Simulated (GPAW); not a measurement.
Computed results, one entry a study.

**Energy-loss spectra of TiTe2 at finite momentum**

It takes space group P-3m1 (No. 164, trigonal). The conventional cell has a = 3.777 Å, b = 3.777 Å, c = 6.498 Å, α = 90.00°, β = 90.00°, γ = 120.00°. Nearest to Te lie 3 Ti at 2.77 Å. Ti has 6 Te at 2.77 Å nearest. Farther neighbours and most contacts between anions are not listed.

```yaml
method: DFT, LDA, plane-wave PAW (GPAW data sets), scalar-relativistic, RPA, finite momentum transfer (and 3 further levels or steps)
program: GPAW 26.7.0
settings_of_one_run: response mesh 16×16×8, line width 0.15 eV, local field cutoff 50 eV, cutoff 450 eV, momentum 0.208 Å⁻¹, RPA kernel
cost: 4 runs, 19 min in all on 1 thread of Arm Neoverse V1, shared host (the runs of this entry)
notes: Spin-orbit coupling is left out although heavy atoms are present.
centre_of_weight_of_the_strongest_loss_peak_in_the_window: 18.4 eV
centre_of_weight_of_the_strongest_loss_peak_in_the_window: 18.6 eV
```

At q = 0.21 Å⁻¹ the loss function has distinct maxima near 18.2 eV.  Heights and fine structure depend on the k-mesh and the broadening typed.

[Machine, clock and banner lines and Python warnings are left out of the logs.]

[Logs are printed without paths, hosts, clocks, repeated set-up lines and the standing remarks that a program may print on its own settings, such as how far it seeks lower states.]

[Hosts, paths, dates, database ids (printed as entryN), source tags and the programs' standing remarks are cut or masked in the printed files.]
